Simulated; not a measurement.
# C (Diamond, Fd-3m): thermal expansion from first principles

How much does C (Diamond) expand with temperature?

What experiment has found for this phase:
- volume expansion coefficient 3.5 1e-6/K and bulk modulus 442 GPa near room temperature (given in “High-Throughput Prediction of Finite-Temperature Properties using the Quasi-Harmonic Approximation”, 2016, arXiv:1603.06924)

Main program and level: unnamed code; DFT LDA, scalar-relativistic, plane waves, PAW.

This is a report of a sequence of runs, with most program output left out.

## Step 1: The starting structure

It takes space group Fd-3m (No. 227, cubic). Conventional cell: a = 3.567 Å, b = 3.567 Å, c = 3.567 Å, α = 90.00°, β = 90.00°, γ = 90.00°. Nearest to C lie 4 C at 1.54 Å.

## Step 2: Probe on a coarse mesh

Before spending time, one coarse run tells the gap and the pressure of the starting cell.

input.yaml

```yaml
crystal:
  lattice:
    - [0.0, 1.78337, 1.78337]
    - [1.78337, 0.0, 1.78337]
    - [1.78337, 1.78337, 0.0]
  atoms:
    - { symbol: C, position: [0.0, 0.0, 0.0] }
    - { symbol: C, position: [0.25, 0.25, 0.25] }
kpoints:
  mp_grid: { grid: [8, 8, 8] }
hamiltonian:
  xc: lda
scf:
  occupations: { method: gaussian, width: 0.1 }
  lower_state_search: "off"
output:
  forces: true
  stress: true
  eigenvalues: true
```

The run is started by

```console
> dft run input.yaml --threads 8 --pin off --max-ram 16384MiB --backend cpu --events-out ev --progress --plain --runs-dir out
```

Run time: 0.2 s. Hardware: 8 threads of Arm Neoverse V1, shared host; peak memory 0.23 GiB; 0.53 s of CPU time.

A gap read on the k-mesh alone can miss the band edges.

Numbers from this step:

```yaml
pressure: -13.08 GPa
gap_on_the_k_mesh: 4.104 eV
volume_per_atom: 5.672 Å³/atom
```

The start is under -13 GPa at this level and looks like an insulator or semiconductor on this mesh.

## Step 3: A loose first relaxation

The start is far from rest, so a relaxation with loose thresholds first brings it near the minimum.

input.yaml: that of step 2 with these lines changed.

```diff
@@ -9,3 +9,3 @@
 kpoints:
-  mp_grid: { grid: [8, 8, 8] }
+  mp_grid: { grid: [10, 10, 10] }
 hamiltonian:
@@ -19 +19,6 @@
   eigenvalues: true
+relax:
+  adjacent_minimum: "off"
+  f_tol: 0.05
+  max_steps: 80
+  cell: { stress_tol: 0.5 }
```

It took 0.6 s on 8 threads; peak memory 0.25 GiB; 2.5 s of CPU time.

Relaxation path:

```csv
step,energy less that of the first step (eV),largest force component (eV/Å),pressure (GPa),volume (Å³)
1,0.0000,0.0000,-13.11,11.34
2,-0.0133,0.0000,-5.08,11.14
3,-0.0162,0.0000,0.19,11.02
4*,-0.0141,0.0000,-0.13,11.02
```

Relaxation steps marked * repeat the geometry before them on a plane-wave basis chosen anew for their cell, so energy and pressure can jump there.

Forces are held to the 48 operations that the run works with; a distortion that breaks them can't arise in this run.

```csv
"conventional cell, symmetrised",before,after,change
a (Å),3.567,3.532,-1.0 %
b (Å),3.567,3.532,-1.0 %
c (Å),3.567,3.532,-1.0 %
volume (Å³/atom),5.67,5.51,-2.9 %
```

Final coordinates:

```xyz
2
Lattice="0.0000 1.7660 1.7660 1.7660 0.0000 1.7660 1.7660 1.7660 0.0000" Properties=species:S:1:pos:R:3 pbc="T T T"
C     0.0000    0.0000    0.0000
C     0.8830    0.8830    0.8830
```

Numbers from this step:

```yaml
pressure: -0.1325 GPa
gap_on_the_k_mesh: 4.206 eV
volume_per_atom: 5.508 Å³/atom
```

The relaxation ends with a pressure of -0.13 GPa.

## Step 4: Relaxation

Phonons are second derivatives about a minimum, so cell and atoms are relaxed first, inside the symmetry of the start.

input.yaml

```yaml
crystal:
  lattice:
    - [0.0, 1.7660495862, 1.7660495862]
    - [1.7660495862, 0.0, 1.7660495862]
    - [1.7660495862, 1.7660495862, 0.0]
  atoms:
    - { symbol: C, position: [0.0, 0.0, 0.0] }
    - { symbol: C, position: [0.25, 0.25, 0.25] }
kpoints:
  mp_grid: { grid: [12, 12, 12] }
hamiltonian:
  xc: lda
scf:
  occupations: { method: gaussian, width: 0.02 }
  lower_state_search: "off"
output:
  forces: true
  stress: true
  eigenvalues: true
relax:
  adjacent_minimum: "off"
  f_tol: 0.005
  max_steps: 80
  cell: { stress_tol: 0.05 }
```

Wall time 0.73 s (8 threads); peak memory 0.26 GiB; 3.3 s of CPU time.

Little changed from the start: no atom moved by 0.005 Å and no cell edge by 0.1 %.

This step gave:

```yaml
pressure: -0.006232 GPa
gap_on_the_k_mesh: 4.197 eV
volume_per_atom: 5.506 Å³/atom
```

## Step 5: Relaxing to small residual forces and stress

The thresholds are tightened for a last relaxation ahead of the phonons, and where mesh or smearing change with them the cell follows.

input.yaml, the sections that differ from step 4:

```yaml
crystal:
  lattice:
    - [0.0, 1.765868803, 1.765868803]
    - [1.765868803, 0.0, 1.765868803]
    - [1.765868803, 1.765868803, 0.0]
  atoms:
    - { symbol: C, position: [0.0, 0.0, 0.0] }
    - { symbol: C, position: [0.25, 0.25, 0.25] }
scf:
  occupations: { method: fixed }
  lower_state_search: "off"
relax:
  adjacent_minimum: "off"
  f_tol: 0.001
  max_steps: 60
  cell: { stress_tol: 0.01 }
# kpoints, hamiltonian, output: as in step 4
```

Elapsed: 0.39 s, on 8 threads; peak memory 0.26 GiB.

Little changed from the start: no atom moved by 0.005 Å and no cell edge by 0.1 %.

This step gave:

```yaml
pressure: -0.006238 GPa
```

The residual pressure is -0.0062 GPa, small enough for phonons.

## Step 6: A new level, relaxed again

The functional, the potentials or the cutoff change, so the crystal is relaxed again at the new setting.

input.yaml: that of step 5 with these lines changed.

```diff
@@ -19,2 +19,4 @@
   eigenvalues: true
+basis:
+  ecutwfc: 550.0
 relax:
```

A higher cutoff as a rule lowers the total energy; the question is whether the property still moves.

It took 0.65 s on 8 threads; peak memory 0.27 GiB.

Little changed from the start: no atom moved by 0.005 Å and no cell edge by 0.1 %.

This step gave:

| Item | Value |
| --- | --- |
| pressure | -0.001702 GPa |
| gap on the k-mesh | 4.204 eV |
| volume per atom | 5.507 Å³/atom |

The residual pressure is -0.0017 GPa, small enough for phonons.

## Step 7: Phonons on strained cells, cutoff 550 eV, k-mesh 12×12×12

Thermal expansion follows from how the free energy of the vibrations (and of the electrons in a metal) changes with strain, so the program makes strained cells, their phonons and a fit in one run.

input.yaml, the sections that differ from step 6:

```yaml
crystal:
  lattice:
    - [0.0, 1.7659327996, 1.7659327996]
    - [1.7659327996, 0.0, 1.7659327996]
    - [1.7659327996, 1.7659327996, 0.0]
  atoms:
    - { symbol: C, position: [0.0, 0.0, 0.0] }
    - { symbol: C, position: [0.25, 0.25, 0.25] }
output:
  eigenvalues: true
phonons:
  method: dfpt
  qmesh: [6, 6, 6]
  temperatures: { t_max: 1200.0, t_step: 50 }
  thermal_expansion: {}
# kpoints, hamiltonian, scf, basis: as in step 6
# relax: removed
```

Wall time 2.5 min (8 threads); peak memory 0.82 GiB; 18 min of CPU time.

This step gave:

```yaml
pressure: -0.001680 GPa
volume_expansion_coefficient_at_298_k: 3.1 1e-6/K
c_p_at_298_k: 6.168 J/mol-atom/K
entropy_at_298_k: 2.375 J/mol-atom/K
isothermal_bulk_modulus_at_298_k: 455.6 GPa
grueneisen_parameter_at_298_k: 0.7687
volume_at_298_k: 5.570 Å³/atom
principal_linear_expansion_coefficients_at_298_k: 1.033, 1.033, 1.033 1e-6/K
```

Strained cells of the study; zero-point energy where phonons were solved; the pressures are stresses at a fixed cutoff and can carry an offset from the finite basis. Expansion cells, by row:

```csv
cell,|a| (Å),|b| (Å),|c| (Å),V (Å³/atom),E - E_lowest (meV/atom),"pressure, compression positive (GPa)",gap (eV),zero-point energy (meV/atom)
1,2.497,2.497,2.497,5.507,0,-0.036,4.204,-
2,2.517,2.517,2.517,5.64,4.536,-10.74,4.144,-
3,2.478,2.478,2.478,5.377,4.653,11.64,4.265,-
4,2.498,2.498,2.498,5.508,0,-0.107,4.204,183.8
5,2.51,2.51,2.51,5.591,1.823,-6.911,4.166,181.1
6,2.505,2.505,2.505,5.56,0.742,-4.459,4.18,182.1
7,2.521,2.521,2.521,5.667,6.463,-12.72,4.133,178.7
8,2.473,2.473,2.473,5.346,7.242,14.66,4.28,-
9,2.485,2.485,2.485,5.426,1.777,7.078,4.242,-
10,2.533,2.533,2.533,5.748,14.38,-18.54,4.098,-
```

Quasi-harmonic; a, b, c are the run's own cell vectors. Expansion, by row:

```csv
T (K),a (Å),b (Å),c (Å),alpha (deg),beta (deg),gamma (deg),cell volume (Å³/cell),alpha_a (1e-6/K),alpha_b (1e-6/K),alpha_c (1e-6/K),alpha_V (1e-6/K),C_P (J/mol-atom/K),C_V (J/mol-atom/K),S (J/mol-atom/K),B_T (GPa),B_S (GPa),Grueneisen,extrapolation,fit error (1e-6/K)
0,2.507,2.507,2.507,60,60,60,11.14,0,0,0,0,0,0,0,456.4,456.4,-,0,0
50,2.507,2.507,2.507,60,60,60,11.14,0,0,0,0.01,0.023,0.023,0.007,456.4,456.4,0.74,0,0
100,2.507,2.507,2.507,60,60,60,11.14,0.04,0.04,0.04,0.11,0.246,0.246,0.071,456.4,456.4,0.67,0,0
150,2.507,2.507,2.507,60,60,60,11.14,0.14,0.14,0.14,0.42,0.997,0.997,0.291,456.3,456.3,0.645,0,0
200,2.507,2.507,2.507,60,60,60,11.14,0.35,0.35,0.35,1.05,2.364,2.364,0.752,456.2,456.3,0.679,0,0
250,2.507,2.507,2.507,60,60,60,11.14,0.66,0.66,0.66,1.99,4.192,4.19,1.469,456,456.1,0.727,0,0
298.1,2.507,2.507,2.507,60,60,60,11.14,1.03,1.03,1.03,3.1,6.168,6.163,2.375,455.6,455.9,0.769,0,0
300,2.507,2.507,2.507,60,60,60,11.14,1.05,1.05,1.05,3.14,6.245,6.24,2.413,455.6,455.9,0.77,0,0
350,2.507,2.507,2.507,60,60,60,11.14,1.46,1.46,1.46,4.37,8.316,8.306,3.532,455.1,455.6,0.803,0,0
400,2.507,2.507,2.507,60,60,60,11.15,1.86,1.86,1.86,5.57,10.27,10.25,4.772,454.4,455.3,0.828,0,0
450,2.508,2.508,2.508,60,60,60,11.15,2.22,2.22,2.22,6.67,12.04,12.01,6.086,453.7,454.8,0.846,0,0.01
500,2.508,2.508,2.508,60,60,60,11.15,2.56,2.56,2.56,7.67,13.59,13.55,7.436,452.9,454.4,0.861,0,0.01
550,2.508,2.508,2.508,60,60,60,11.16,2.85,2.85,2.85,8.54,14.95,14.89,8.797,452,453.8,0.871,0,0.01
600,2.509,2.509,2.509,60,60,60,11.16,3.1,3.1,3.1,9.31,16.12,16.05,10.15,451,453.2,0.88,0,0.01
650,2.509,2.509,2.509,60,60,60,11.17,3.33,3.33,3.33,9.98,17.14,17.04,11.48,450.1,452.6,0.887,0,0.01
700,2.509,2.509,2.509,60,60,60,11.17,3.52,3.52,3.52,10.57,18.01,17.89,12.78,449,452,0.892,0,0
750,2.51,2.51,2.51,60,60,60,11.18,3.69,3.69,3.69,11.08,18.77,18.63,14.05,448,451.3,0.897,0,0
800,2.51,2.51,2.51,60,60,60,11.19,3.84,3.84,3.84,11.53,19.43,19.27,15.29,446.9,450.6,0.901,0,0
850,2.511,2.511,2.511,60,60,60,11.19,3.97,3.97,3.97,11.92,20,19.82,16.48,445.9,449.9,0.904,0,0
900,2.511,2.511,2.511,60,60,60,11.2,4.09,4.09,4.09,12.27,20.5,20.3,17.64,444.8,449.2,0.907,0,0
950,2.512,2.512,2.512,60,60,60,11.21,4.19,4.19,4.19,12.58,20.94,20.72,18.76,443.7,448.5,0.909,0,0.01
1000,2.512,2.512,2.512,60,60,60,11.21,4.29,4.29,4.29,12.86,21.33,21.09,19.84,442.6,447.7,0.912,0,0.01
1050,2.513,2.513,2.513,60,60,60,11.22,4.37,4.37,4.37,13.12,21.68,21.41,20.89,441.4,447,0.914,0,0.01
1100,2.513,2.513,2.513,60,60,60,11.23,4.45,4.45,4.45,13.34,21.99,21.7,21.91,440.3,446.2,0.915,0,0.02
1150,2.514,2.514,2.514,60,60,60,11.24,4.52,4.52,4.52,13.55,22.27,21.95,22.89,439.1,445.4,0.917,0,0.02
1200,2.515,2.515,2.515,60,60,60,11.24,4.58,4.58,4.58,13.74,22.52,22.18,23.84,438,444.6,0.919,0,0.02
```

Expansion coefficient against temperature; values in 1e-6/K:

```csv
temperature (K),volume,principal 1
0,0,0
50,0.01,0
100,0.11,0.04
150,0.42,0.14
200,1.05,0.35
250,1.99,0.66
298,3.1,1.03
300,3.14,1.05
350,4.37,1.46
400,5.57,1.86
450,6.67,2.22
500,7.67,2.56
550,8.54,2.85
600,9.31,3.1
650,9.98,3.33
700,10.6,3.52
750,11.1,3.69
800,11.5,3.84
850,11.9,3.97
900,12.3,4.09
950,12.6,4.19
1000,12.9,4.29
1050,13.1,4.37
1100,13.3,4.45
1150,13.6,4.52
1200,13.7,4.58
```

At 298 K the volume expansion is 3.1 × 10⁻⁶/K and B_T is 456 GPa.

## Step 8: Phonons on strained cells, cutoff 487.2 eV, k-mesh 18×18×18

The study relaxes the crystal at several strains, solves the phonons on some of them and minimises the free energy at each temperature (static energy, vibrations, the electrons in a metal, and PV under a set pressure); the q-mesh sets how far the force constants reach.

input.yaml, the sections that differ from step 7:

```yaml
crystal:
  lattice:
    - [0.0, 1.765868803, 1.765868803]
    - [1.765868803, 0.0, 1.765868803]
    - [1.765868803, 1.765868803, 0.0]
  atoms:
    - { symbol: C, position: [0.0, 0.0, 0.0] }
    - { symbol: C, position: [0.25, 0.25, 0.25] }
kpoints:
  mp_grid: { grid: [18, 18, 18] }
# hamiltonian, scf, output, phonons: as in step 7
# basis: removed
```

Wall time 7.2 min (8 threads); peak memory 1.8 GiB; 51 min of CPU time.

Numbers from this step:

```yaml
pressure: 0.07206 GPa
gap_on_the_k_mesh: 4.194 eV
volume_per_atom: 5.506 Å³/atom
volume_expansion_coefficient_at_298_k: 3.100 1e-6/K
isothermal_bulk_modulus_at_298_k: 455.5 GPa
grueneisen_parameter_at_298_k: 0.7684
volume_at_298_k: 5.571 Å³/atom
```

Strained cells of the study; zero-point energy where phonons were solved; the pressures are stresses at a fixed cutoff and can carry an offset from the finite basis. Expansion cells, by row:

```csv
cell,|a| (Å),|b| (Å),|c| (Å),V (Å³/atom),E - E_lowest (meV/atom),"pressure, compression positive (GPa)",gap (eV),zero-point energy (meV/atom)
1,2.497,2.497,2.497,5.506,0.002,-0.031,4.194,-
2,2.517,2.517,2.517,5.64,4.474,-10.73,4.137,-
3,2.478,2.478,2.478,5.376,4.715,11.64,4.252,-
4,2.498,2.498,2.498,5.508,0,-0.176,4.193,183.7
5,2.51,2.51,2.51,5.591,1.824,-6.979,4.157,181.1
6,2.505,2.505,2.505,5.561,0.741,-4.526,4.17,182.1
7,2.521,2.521,2.521,5.667,6.462,-12.78,4.125,178.7
8,2.473,2.473,2.473,5.346,7.239,14.58,4.266,-
9,2.485,2.485,2.485,5.426,1.777,7.005,4.229,-
10,2.533,2.533,2.533,5.748,14.38,-18.6,4.091,-
```

Quasi-harmonic; a, b, c are the run's own cell vectors. Expansion, by row:

```csv
T (K),a (Å),b (Å),c (Å),alpha (deg),beta (deg),gamma (deg),cell volume (Å³/cell),alpha_a (1e-6/K),alpha_b (1e-6/K),alpha_c (1e-6/K),alpha_V (1e-6/K),C_P (J/mol-atom/K),C_V (J/mol-atom/K),S (J/mol-atom/K),B_T (GPa),B_S (GPa),Grueneisen,extrapolation,fit error (1e-6/K)
0,2.507,2.507,2.507,60,60,60,11.14,0,0,0,0,0,0,0,456.2,456.2,-,0,0
50,2.507,2.507,2.507,60,60,60,11.14,0,0,0,0.01,0.023,0.023,0.007,456.2,456.2,0.74,0,0
100,2.507,2.507,2.507,60,60,60,11.14,0.04,0.04,0.04,0.11,0.246,0.246,0.071,456.2,456.2,0.67,0,0
150,2.507,2.507,2.507,60,60,60,11.14,0.14,0.14,0.14,0.42,0.997,0.997,0.291,456.2,456.2,0.644,0,0
200,2.507,2.507,2.507,60,60,60,11.14,0.35,0.35,0.35,1.05,2.365,2.364,0.752,456.1,456.1,0.678,0,0
250,2.507,2.507,2.507,60,60,60,11.14,0.66,0.66,0.66,1.99,4.192,4.19,1.47,455.8,456,0.727,0,0
298.1,2.507,2.507,2.507,60,60,60,11.14,1.03,1.03,1.03,3.1,6.168,6.164,2.375,455.5,455.8,0.768,0,0
300,2.507,2.507,2.507,60,60,60,11.14,1.05,1.05,1.05,3.14,6.245,6.241,2.414,455.4,455.8,0.77,0,0
350,2.507,2.507,2.507,60,60,60,11.14,1.46,1.46,1.46,4.37,8.317,8.307,3.533,454.9,455.5,0.803,0,0
400,2.507,2.507,2.507,60,60,60,11.15,1.86,1.86,1.86,5.57,10.27,10.25,4.773,454.3,455.1,0.828,0,0
450,2.508,2.508,2.508,60,60,60,11.15,2.22,2.22,2.22,6.67,12.04,12.01,6.086,453.6,454.7,0.846,0,0.01
500,2.508,2.508,2.508,60,60,60,11.15,2.56,2.56,2.56,7.67,13.59,13.55,7.437,452.7,454.2,0.86,0,0.01
550,2.508,2.508,2.508,60,60,60,11.16,2.85,2.85,2.85,8.54,14.95,14.89,8.798,451.8,453.7,0.871,0,0.01
600,2.509,2.509,2.509,60,60,60,11.16,3.1,3.1,3.1,9.31,16.12,16.05,10.15,450.9,453.1,0.88,0,0.01
650,2.509,2.509,2.509,60,60,60,11.17,3.33,3.33,3.33,9.98,17.14,17.04,11.48,449.9,452.5,0.886,0,0.01
700,2.509,2.509,2.509,60,60,60,11.17,3.52,3.52,3.52,10.57,18.01,17.89,12.79,448.9,451.9,0.892,0,0
750,2.51,2.51,2.51,60,60,60,11.18,3.69,3.69,3.69,11.08,18.77,18.63,14.05,447.9,451.2,0.897,0,0
800,2.51,2.51,2.51,60,60,60,11.19,3.84,3.84,3.84,11.53,19.43,19.27,15.29,446.8,450.5,0.901,0,0
850,2.511,2.511,2.511,60,60,60,11.19,3.97,3.97,3.97,11.92,20,19.82,16.48,445.7,449.8,0.904,0,0
900,2.511,2.511,2.511,60,60,60,11.2,4.09,4.09,4.09,12.27,20.5,20.3,17.64,444.6,449.1,0.907,0,0
950,2.512,2.512,2.512,60,60,60,11.21,4.2,4.2,4.2,12.59,20.94,20.72,18.76,443.5,448.3,0.909,0,0.01
1000,2.512,2.512,2.512,60,60,60,11.21,4.29,4.29,4.29,12.87,21.33,21.09,19.84,442.4,447.6,0.912,0,0.01
1050,2.513,2.513,2.513,60,60,60,11.22,4.37,4.37,4.37,13.12,21.68,21.41,20.89,441.3,446.8,0.914,0,0.01
1100,2.514,2.514,2.514,60,60,60,11.23,4.45,4.45,4.45,13.35,21.99,21.7,21.91,440.1,446,0.915,0,0.02
1150,2.514,2.514,2.514,60,60,60,11.24,4.52,4.52,4.52,13.55,22.27,21.95,22.89,439,445.3,0.917,0,0.02
1200,2.515,2.515,2.515,60,60,60,11.24,4.58,4.58,4.58,13.74,22.52,22.18,23.85,437.8,444.5,0.918,0,0.02
```

[end of part 1 of 2]

[Logs are printed without paths, hosts, clocks, repeated set-up lines and the standing remarks that a program may print on its own settings, such as how far it seeks lower states.]

[Hosts, paths, dates, database ids (printed as entryN), source tags and the programs' standing remarks are cut or masked in the printed files.]

[A step with changed settings may run another functional than the one named; its input shows which.]
